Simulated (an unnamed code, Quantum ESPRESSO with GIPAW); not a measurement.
# SrZrO3: NMR parameters from first principles

The task is to compute the NMR parameters of SrZrO3 site by site.

Method: DFT, PBEsol, plane-wave PAW (pslibrary 1.0.0 recipes), scalar-relativistic, GIPAW; a patched development version of the program, in Quantum ESPRESSO with GIPAW 8.0dev (patched build).

## Step 1: The starting structure

The structure is tetragonal, space group P4/mbm (No. 127). Conventional cell: a = 5.783 Å, b = 5.783 Å, c = 4.185 Å, α = 90.00°, β = 90.00°, γ = 90.00°. Nearest to Zr lie 6 O at 2.09 to 2.10 Å. Nearest to Sr lie 12 O at 2.62 to 3.27 Å. Nearest to O lie 2 Zr at 2.10 Å and 4 Sr at 2.62 to 3.27 Å. Nearest to O lie 2 Zr at 2.09 Å and 4 Sr at 2.89 Å. Farther neighbours and most contacts between anions are not listed.

Structure file:

```cif
data_structure
_symmetry_space_group_name_H-M 'P4/mbm'
_symmetry_Int_Tables_number 127
_cell_length_a 5.7830
_cell_length_b 5.7830
_cell_length_c 4.1852
_cell_angle_alpha 90.000
_cell_angle_beta 90.000
_cell_angle_gamma 90.000
_cell_volume 139.96
loop_
_atom_site_label
_atom_site_type_symbol
_atom_site_symmetry_multiplicity
_atom_site_Wyckoff_symbol
_atom_site_fract_x
_atom_site_fract_y
_atom_site_fract_z
_atom_site_occupancy
Zr1 Zr 2 b 0.00000 0.00000 0.50000 1
Sr1 Sr 2 d 0.50000 0.00000 0.00000 1
O1 O 4 h 0.69354 0.19354 0.50000 1
O2 O 2 a 0.00000 0.00000 0.00000 1
```

The cell is a computed entry of the Materials Project; it need not be the form that is stable at ambient conditions.

This structure had its atoms relaxed beforehand (DFT, PBEsol, plane-wave PAW (pslibrary 1.0.0 recipes), Quantum ESPRESSO with GIPAW), starting from the database entry, since shieldings follow bond lengths closely.

## Step 2: Ground state

The shielding is a linear response of the occupied states, which this run provides. It is converged far beyond what an energy needs, since the response uses the wavefunctions themselves. No empty states are asked for: the response is solved without them. The mesh has a spacing of 0.28 Å⁻¹ at most. The PAW files were made with ld1.x from the pslibrary 1.0.0 recipes, with GIPAW reconstruction switched on.

scf.in reads:

```
&control
  calculation = 'scf'
  prefix = 'x'
  outdir = './tmp/'
  pseudo_dir = './'
/
&system
  ibrav = 0
  nat = 10
  ntyp = 3
  ecutwfc = 55
  ecutrho = 330
  nbnd = 40
/
&electrons
  conv_thr = 1.0d-10
  mixing_beta = 0.7
  electron_maxstep = 100
/
ATOMIC_SPECIES
  Zr 91.224 Zr.pbesol-spn-kjpaw_psl.1.0.0-gipaw.UPF
  Sr 87.620 Sr.pbesol-spn-kjpaw_psl.1.0.0-gipaw.UPF
  O 15.999 O.pbesol-n-kjpaw_psl.1.0.0-gipaw.UPF
CELL_PARAMETERS angstrom
  5.78296588 0.00000000 0.00000000
  0.00000000 5.78296588 0.00000000
  0.00000000 0.00000000 4.18518549
ATOMIC_POSITIONS crystal
  Zr 0.00000000 0.00000000 0.50000000
  Zr 0.50000000 0.50000000 0.50000000
  Sr 0.50000000 0.00000000 0.00000000
  Sr 0.00000000 0.50000000 0.00000000
  O 0.69353867 0.19353867 0.50000000
  O 0.30646133 0.80646133 0.50000000
  O 0.19353867 0.30646133 0.50000000
  O 0.80646133 0.69353867 0.50000000
  O 0.00000000 0.00000000 0.00000000
  O 0.50000000 0.50000000 0.00000000
K_POINTS automatic
  4 4 6 1 1 1
```

Run with:

```sh
$ mpirun -np 4 pw.x -nk 4 -in scf.in > scf.out
```

The program printed:

```text
using ibrav=0 with symmetry is DISCOURAGED, use correct ibrav instead

     bravais-lattice index     =            0
     lattice parameter (alat)  =      10.9282  a.u.
     unit-cell volume          =     944.5231 (a.u.)^3
     number of atoms/cell      =           10
     number of atomic types    =            3
     number of electrons       =        80.00
     number of Kohn-Sham states=           40
     kinetic-energy cutoff     =      55.0000  Ry
     charge density cutoff     =     330.0000  Ry
     scf convergence threshold =      1.0E-10
     mixing beta               =       0.7000
     number of iterations used =            8  plain     mixing
     Exchange-correlation= SLA-PW-PSX-PSC
                           (   1   4  10   8   0   0   0)
[...]
Zr               12.00    91.22400     Zr( 1.00)
     Sr               10.00    87.62000     Sr( 1.00)
     O                 6.00    15.99900     O ( 1.00)

     16 Sym. Ops., with inversion, found ( 8 have fractional translation)
[...]
number of k points=     9
[...]
Dense  grid:    95577 G-vectors     FFT dimensions: (  64,  64,  45)

     Smooth grid:    52057 G-vectors     FFT dimensions: (  54,  54,  40)

     Check: negative core charge=   -0.000004

     Initial potential from superposition of free atoms

     starting charge      79.9819, renormalised to      80.0000
     Starting wfcs are   66 randomized atomic wfcs

     Self-consistent Calculation

     iteration #  1     ecut=    55.00 Ry     beta= 0.70
     Davidson diagonalization with overlap
     ethr =  1.00E-02,  avg # of iterations =  1.0

     total energy              =   -1365.31818812 Ry
     estimated scf accuracy    <       3.49984258 Ry

     iteration #  2     ecut=    55.00 Ry     beta= 0.70
     Davidson diagonalization with overlap
     ethr =  4.37E-03,  avg # of iterations =  6.3

     total energy              =   -1366.72945373 Ry
     estimated scf accuracy    <       5.61620888 Ry

     iteration #  3     ecut=    55.00 Ry     beta= 0.70
     Davidson diagonalization with overlap
     ethr =  4.37E-03,  avg # of iterations =  2.0

     total energy              =   -1366.42950390 Ry
     estimated scf accuracy    <       1.19854160 Ry

[...]
c_bands: 5 eigenvalues not converged on the other pools
[...]
total energy              =   -1367.48447313 Ry
[...]
iteration # 51     ecut=    55.00 Ry     beta= 0.70
     Davidson diagonalization with overlap
     ethr =  3.41E-13,  avg # of iterations =  2.0

     total energy              =   -1367.48447312 Ry
     estimated scf accuracy    <          1.3E-10 Ry

     iteration # 52     ecut=    55.00 Ry     beta= 0.70
     Davidson diagonalization with overlap
     ethr =  1.66E-13,  avg # of iterations =  3.6

     End of self-consistent calculation
     [one-electron energies left out]

!    total energy              =   -1367.48447312 Ry
     total all-electron energy =    -27999.378943 Ry
     estimated scf accuracy    <          2.9E-11 Ry

     The total energy is the sum of the following terms:
     one-electron contribution =    -102.85557862 Ry
     hartree contribution      =     100.75846462 Ry
     xc contribution           =    -116.87078842 Ry
     ewald contribution        =    -405.61422795 Ry
     one-center paw contrib.   =    -842.90234276 Ry

     convergence has been achieved in  52 iterations
[...]
JOB DONE.
```

It took 2.7 min on 4 MPI ranks of Arm Neoverse V1, shared host; peak memory 0.83 GiB; 11 min of CPU time.

It converged in 52 cycles to an estimated accuracy of 3e-11 Ry, on 9 irreducible k-points.

## Step 3: Magnetic response

The job finds the current that a weak uniform field induces (applied as a long wave, q_gipaw) and the field that this current makes at each nucleus. On atoms with p or d valence electrons much of the paramagnetic part arises close to the nucleus, where the PAW partial waves rebuild the true states. pawproj makes the reconstruction use the PAW data sets' own projectors.

nmr.in reads:

```
&inputgipaw
  job = 'nmr'
  prefix = 'x'
  tmp_dir = './tmp/'
  restart_mode = 'from_scratch'
  verbosity = 'low'
  q_gipaw = 0.01
  spline_ps = .true.
  conv_threshold = 1.0d-11
  use_nmr_macroscopic_shape = .false.
  pawproj(1) = .true.
  pawproj(2) = .true.
  pawproj(3) = .true.
/
```

Run with:

```sh
$ mpirun -np 4 gipaw.x -in nmr.in > nmr.out
```

The program printed:

```text
[banner, memory and clock lines left out]
[a note of our patched build left out]

     Parallelizing q-star over 1 images

     IMPORTANT: XC functional enforced from input :
     Exchange-correlation= PBESOL
                           (   1   4  10   8   0   0   0)
     Any further DFT definition will be discarded
     Please, verify this is what you really want

     Check: negative core charge=   -0.000004
[...]
projs nearly linearly dependent: l=0  n1,n2= 1, 2  s=  0.99376748
[...]
projs nearly linearly dependent: l=0  n1,n2= 1, 2  s=  0.99265140
[...]
alpha_pv=     93.5145 eV

     spline_ps is .false., expect some extrapolation errors

     q-space interpolation up to    66.00 Rydberg

     GIPAW job: nmr
     NMR macroscopic correction: no
[...]
Computing the magnetic susceptibility     isolve=0    ethr=  0.1000E-10
     Starting from scratch
     k-point #    1 of     9      pool #  1    cpu time:       1.8
[...]
End of magnetic susceptibility calculation

     f-sum rule (1st term):
           -83.7785          0.0000          0.0000
             0.0000        -83.7785          0.0000
             0.0000          0.0000        -83.7587

     f-sum rule (2nd term):
            -1.1609          0.0000          0.0000
             0.0000         -1.1609          0.0000
             0.0000          0.0000         -1.1663

     f-sum rule (should be   -84.9424):
           -84.9393          0.0000          0.0000
             0.0000        -84.9393          0.0000
             0.0000          0.0000        -84.9250

[... susceptibilities left out ...]
     Contributions to the NMR chemical shifts: -------------------------------

     Macroscopic shape contribution in ppm:                    0.00
             0.0000          0.0000          0.0000
             0.0000          0.0000          0.0000
             0.0000          0.0000          0.0000

     Core contribution in ppm:

     Atom  1  Zr  pos: (  0.000000  0.000000  0.361855)  core sigma:        3666.73
     Atom  2  Zr  pos: (  0.500000  0.500000  0.361855)  core sigma:        3666.73
     Atom  3  Sr  pos: (  0.500000  0.000000  0.000000)  core sigma:        3439.71
     Atom  4  Sr  pos: (  0.000000  0.500000  0.000000)  core sigma:        3439.71
     Atom  5  O   pos: (  0.693539  0.193539  0.361855)  core sigma:         270.50
     Atom  6  O   pos: (  0.306461  0.806461  0.361855)  core sigma:         270.50
     Atom  7  O   pos: (  0.193539  0.306461  0.361855)  core sigma:         270.50
     Atom  8  O   pos: (  0.806461  0.693539  0.361855)  core sigma:         270.50
     Atom  9  O   pos: (  0.000000  0.000000  0.000000)  core sigma:         270.50
     Atom 10  O   pos: (  0.500000  0.500000  0.000000)  core sigma:         270.50

     Bare contribution in ppm:

     Atom  1  Zr  pos: (  0.000000  0.000000  0.361855)  bare sigma:         -43.51
[...]
Atom  2  Zr  pos: (  0.500000  0.500000  0.361855)  bare sigma:         -43.51
[...]
Atom  3  Sr  pos: (  0.500000  0.000000  0.000000)  bare sigma:         104.87
[...]
Atom  4  Sr  pos: (  0.000000  0.500000  0.000000)  bare sigma:         104.87
[...]
Atom  5  O   pos: (  0.693539  0.193539  0.361855)  bare sigma:         -50.40
[...]
Atom  6  O   pos: (  0.306461  0.806461  0.361855)  bare sigma:         -50.40
[...]
Atom  7  O   pos: (  0.193539  0.306461  0.361855)  bare sigma:         -50.40
[...]
Atom  8  O   pos: (  0.806461  0.693539  0.361855)  bare sigma:         -50.40
[...]
Atom  9  O   pos: (  0.000000  0.000000  0.000000)  bare sigma:         -45.82
[...]
Atom 10  O   pos: (  0.500000  0.500000  0.000000)  bare sigma:         -45.82
[...]
Diamagnetic contribution in ppm:

     Atom  1  Zr  pos: (  0.000000  0.000000  0.361855)  dia sigma:         -27.45
[...]
Atom  2  Zr  pos: (  0.500000  0.500000  0.361855)  dia sigma:         -27.45
[...]
Atom  3  Sr  pos: (  0.500000  0.000000  0.000000)  dia sigma:         -26.16
[...]
Atom  4  Sr  pos: (  0.000000  0.500000  0.000000)  dia sigma:         -26.16
[...]
Atom  5  O   pos: (  0.693539  0.193539  0.361855)  dia sigma:          17.45
[...]
Atom  6  O   pos: (  0.306461  0.806461  0.361855)  dia sigma:          17.45
[...]
Atom  7  O   pos: (  0.193539  0.306461  0.361855)  dia sigma:          17.45
[...]
Atom  8  O   pos: (  0.806461  0.693539  0.361855)  dia sigma:          17.45
[...]
Atom  9  O   pos: (  0.000000  0.000000  0.000000)  dia sigma:          17.41
[...]
Atom 10  O   pos: (  0.500000  0.500000  0.000000)  dia sigma:          17.41
[...]
Paramagnetic contribution in ppm:

     Atom  1  Zr  pos: (  0.000000  0.000000  0.361855)  para sigma:       -3123.73
[...]
Atom  2  Zr  pos: (  0.500000  0.500000  0.361855)  para sigma:       -3123.73
[...]
Atom  3  Sr  pos: (  0.500000  0.000000  0.000000)  para sigma:       -1407.87
[...]
Atom  4  Sr  pos: (  0.000000  0.500000  0.000000)  para sigma:       -1407.87
[...]
Atom  5  O   pos: (  0.693539  0.193539  0.361855)  para sigma:        -180.51
[...]
Atom  6  O   pos: (  0.306461  0.806461  0.361855)  para sigma:        -180.51
[...]
Atom  7  O   pos: (  0.193539  0.306461  0.361855)  para sigma:        -180.51
[...]
Atom  8  O   pos: (  0.806461  0.693539  0.361855)  para sigma:        -180.51
[...]
Atom  9  O   pos: (  0.000000  0.000000  0.000000)  para sigma:        -168.71
[...]
Atom 10  O   pos: (  0.500000  0.500000  0.000000)  para sigma:        -168.71
[...]
Paramagnetic US occ-occ contribution in ppm:

     Atom  1  Zr  pos: (  0.000000  0.000000  0.361855)  para_oo sigma:         -13.97
[...]
Atom  2  Zr  pos: (  0.500000  0.500000  0.361855)  para_oo sigma:         -13.97
[...]
Atom  3  Sr  pos: (  0.500000  0.000000  0.000000)  para_oo sigma:          -2.56
[...]
Atom  4  Sr  pos: (  0.000000  0.500000  0.000000)  para_oo sigma:          -2.56
[...]
Atom  5  O   pos: (  0.693539  0.193539  0.361855)  para_oo sigma:           0.87
[...]
Atom  6  O   pos: (  0.306461  0.806461  0.361855)  para_oo sigma:           0.87
[...]
Atom  7  O   pos: (  0.193539  0.306461  0.361855)  para_oo sigma:           0.87
[...]
Atom  8  O   pos: (  0.806461  0.693539  0.361855)  para_oo sigma:           0.87
[...]
Atom  9  O   pos: (  0.000000  0.000000  0.000000)  para_oo sigma:           0.83
[...]
Atom 10  O   pos: (  0.500000  0.500000  0.000000)  para_oo sigma:           0.83
[...]
Paramagnetic US L_R Q_R contribution in ppm:

     Atom  1  Zr  pos: (  0.000000  0.000000  0.361855)  para_lq sigma:        1009.28
[...]
Atom  2  Zr  pos: (  0.500000  0.500000  0.361855)  para_lq sigma:        1009.28
[...]
Atom  3  Sr  pos: (  0.500000  0.000000  0.000000)  para_lq sigma:         803.00
[...]
Atom  4  Sr  pos: (  0.000000  0.500000  0.000000)  para_lq sigma:         803.00
[...]
Atom  5  O   pos: (  0.693539  0.193539  0.361855)  para_lq sigma:        -212.96
[...]
Atom  6  O   pos: (  0.306461  0.806461  0.361855)  para_lq sigma:        -212.96
[...]
Atom  7  O   pos: (  0.193539  0.306461  0.361855)  para_lq sigma:        -212.96
[...]
Atom  8  O   pos: (  0.806461  0.693539  0.361855)  para_lq sigma:        -212.96
[...]
Atom  9  O   pos: (  0.000000  0.000000  0.000000)  para_lq sigma:        -213.69
[...]
Atom 10  O   pos: (  0.500000  0.500000  0.000000)  para_lq sigma:        -213.69
[...]
Total NMR chemical shifts in ppm: ---------------------------------------
     (adopting the Simpson convention for anisotropy and asymmetry)-----------

     Atom  1  Zr  pos: (  0.000000  0.000000  0.361855)  Total sigma:        1467.35
          1469.3387          3.4292         -0.0000
            -3.4292       1469.3387          0.0000
             0.0000          0.0000       1463.3604

     Zr      1    anisotropy:     -5.98    eta:    0.0000
[...]
Atom  2  Zr  pos: (  0.500000  0.500000  0.361855)  Total sigma:        1467.35
[... its tensor is left out ...]
     Atom  3  Sr  pos: (  0.500000  0.000000  0.000000)  Total sigma:        2910.99
          2899.3762         61.4012         -0.0000
            61.4012       2899.3762          0.0000
            -0.0000          0.0000       2934.2258

     Sr      3    anisotropy:   -109.53    eta:    0.3636
[...]
Atom  4  Sr  pos: (  0.000000  0.500000  0.000000)  Total sigma:        2910.99
[... its tensor is left out ...]
     Atom  5  O   pos: (  0.693539  0.193539  0.361855)  Total sigma:        -155.04
          -112.1956       -157.8592          0.0000
          -157.8592       -112.1956         -0.0000
            -0.0000          0.0000       -240.7165

     O       5    anisotropy:    301.05    eta:    0.1462
[...]
Atom  6  O   pos: (  0.306461  0.806461  0.361855)  Total sigma:        -155.04
[... its tensor is left out ...]
     Atom  7  O   pos: (  0.193539  0.306461  0.361855)  Total sigma:        -155.04
[... its tensor is left out ...]
     Atom  8  O   pos: (  0.806461  0.693539  0.361855)  Total sigma:        -155.04
[... its tensor is left out ...]
     Atom  9  O   pos: (  0.000000  0.000000  0.000000)  Total sigma:        -139.47
          -239.5382        -17.2384          0.0000
            17.2384       -239.5382         -0.0000
            -0.0000         -0.0000         60.6577

     O       9    anisotropy:    300.20    eta:    0.0000
[...]
Atom 10  O   pos: (  0.500000  0.500000  0.000000)  Total sigma:        -139.47
[... its tensor is left out ...]
```

The job ended after 11 min (4 MPI ranks; peak memory 0.49 GiB; 43 min of CPU time).

The f-sum rule is met to 0.017 of 84.9 (0.02 %). Converged shieldings require that this miss be small, but a small miss does not prove them.

From the symmetric part of each tensor, with principal values σ11 ≤ σ22 ≤ σ33: σ_iso is their mean, the span is σ33 − σ11 and the skew 3(σ_iso − σ22)/span. (gipaw.x prints an anisotropy in another convention.)

| site | atom no. | atoms in cell | σ_iso (ppm) | span (ppm) | skew |
| --- | --- | --- | --- | --- | --- |
| Zr | 1 | 2 | 1467 | 6 | -1.00 |
| Sr | 3 | 2 | 2911 | 123 | -0.57 |
| O(1) | 5 | 4 | -155.0 | 315.7 | 0.81 |
| O(2) | 9 | 2 | -139.5 | 300.2 | 1.00 |

The macroscopic shape term is switched off. For a spherical sample the valence susceptibility of this run would add about 6 ppm to every site, a rough estimate, since the susceptibility converges slowly and lacks part of the PAW terms. Differences within the crystal don't depend on it, but shieldings of different compounds can't be compared to better than a few ppm without it.

An axis of order three or more runs through Zr and O(2), so two principal values coincide and the skew is ±1. In this run the largest span is that of O(1) (site symmetry m2m), with principal values -270.1, -240.7 and 45.7 ppm.

How the isotropic values are made up (ppm). The core part is that of the free atom's core; bare is the current of the smooth valence states; the last two are what the PAW spheres add to the diamagnetic and the paramagnetic current:

| site | core | bare | reconstruction, dia | reconstruction, para |
| --- | --- | --- | --- | --- |
| Zr | 3666.7 | -43.5 | -27.5 | -2128.4 |
| Sr | 3439.7 | 104.9 | -26.2 | -607.4 |
| O(1) | 270.5 | -50.4 | 17.4 | -392.6 |
| O(2) | 270.5 | -45.8 | 17.4 | -381.6 |

(Part 1 of 2 ends here.)

[Banner, clock, file and message-heading lines were taken out of the pw.x and gipaw.x logs.]

[Logs are printed without paths, hosts, clocks, repeated set-up lines and the standing remarks that a program may print on its own settings, such as how far it seeks lower states.]

[Hosts, paths, dates, database ids (printed as entryN), source tags and the programs' standing remarks are cut or masked in the printed files.]

[Where no reference line passes its bar on scatter, no shift is given, so a measured shift of this compound may stand uncompared.]
